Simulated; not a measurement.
## Mg (P6_3/mmc, 2 atoms in the cell): free strain along c against strain, fitted and tested on a withheld row

System: Mg (P6_3/mmc, 2 atoms in the cell), 2 Mg in the cell. From the study “Mg (P6_3/mmc, 2 atoms in the cell): modes against biaxial strain in the (0001) plane, that of a and b”.

Method: DFT LDA, scalar-relativistic, plane waves, PAW; PAW set soft_1. Settings shared by all rows: cutoff 420 eV, 15×15×8 k-mesh. The PAW files were made for PBE; the program adapts parts of them to the functional of the run, but their partial waves stay those of PBE, an approximation that was not tested in this session. Only the zone centre was solved, so an instability at another wavevector cannot show here.

Stress is positive in compression; energies are extrapolated to zero smearing, and E0 is that at rest; the edges not held and the atoms are relaxed in each cell; all runs use 15×15×8 k points and Methfessel-Paxton smearing of 0.2 eV.

The table, with one value held back:

```
strain (%)  free strain along c (%)
        -4                    3.012
        -3                    2.073
        -2                    1.236
        -1                    0.556
         0                    0.000
         1                   -0.496
         2                   -0.854
         3                        ?
         4                   -1.614
```

**Question.** What free strain along c should the row at strain = 3 % hold? Fit a suitable law to the other rows.

**Law.** A free edge answers a strain in proportion at first, so a cubic holds the ratio and its change. In symbols, y = c0 + c1 x + c2 x² + c3 x³, both in %, with free strain along c in %.

**Fit.** Least squares on 8 rows gives c0 = 0.0011397, c1 = -0.51376, c2 = 0.044166 and c3 = -0.0040788.

```
strain (%)  computed      fit  computed − fit
        -4     3.012   3.0239         -0.0119
        -3     2.073   2.0500          0.0230
        -2     1.236   1.2380         -0.0020
        -1     0.556   0.5631         -0.0071
         0     0.000   0.0011         -0.0011
         1    -0.496  -0.4725         -0.0235
         2    -0.854  -0.8823          0.0283
         4    -1.614  -1.6083         -0.0057
```

At zero strain the ratio is −c1 = 0.514, the biaxial relaxation ratio of this plane.

**Prediction.** At strain = 3 % the law predicts -1.2528 %. The computed value is -1.187 %, 0.0658 above the prediction (5.3 % of it). The row lies between fitted rows, so this is an interpolation. The miss is 4 times the rms residual of the fit, 0.0162.

Wall times in the study that this comes from, which may hold more runs than are used here (LDA, Mg, 2 atoms, k-mesh 15×15×8, cutoff 420 eV), all on 4 threads of Intel Xeon at 2.50GHz (Skylake/Cascade Lake), shared host:

| run | runs | wall time |
| --- | --- | --- |
| cell relaxation | 10 | 8 to 11 s each |
| DFPT phonons | 9 | 22 to 24 s each |

[Logs are printed without paths, hosts, clocks, repeated set-up lines and the standing remarks that a program may print on its own settings, such as how far it seeks lower states.]

[Hosts, paths, dates, database ids (printed as entryN), source tags and the programs' standing remarks are cut or masked in the printed files.]
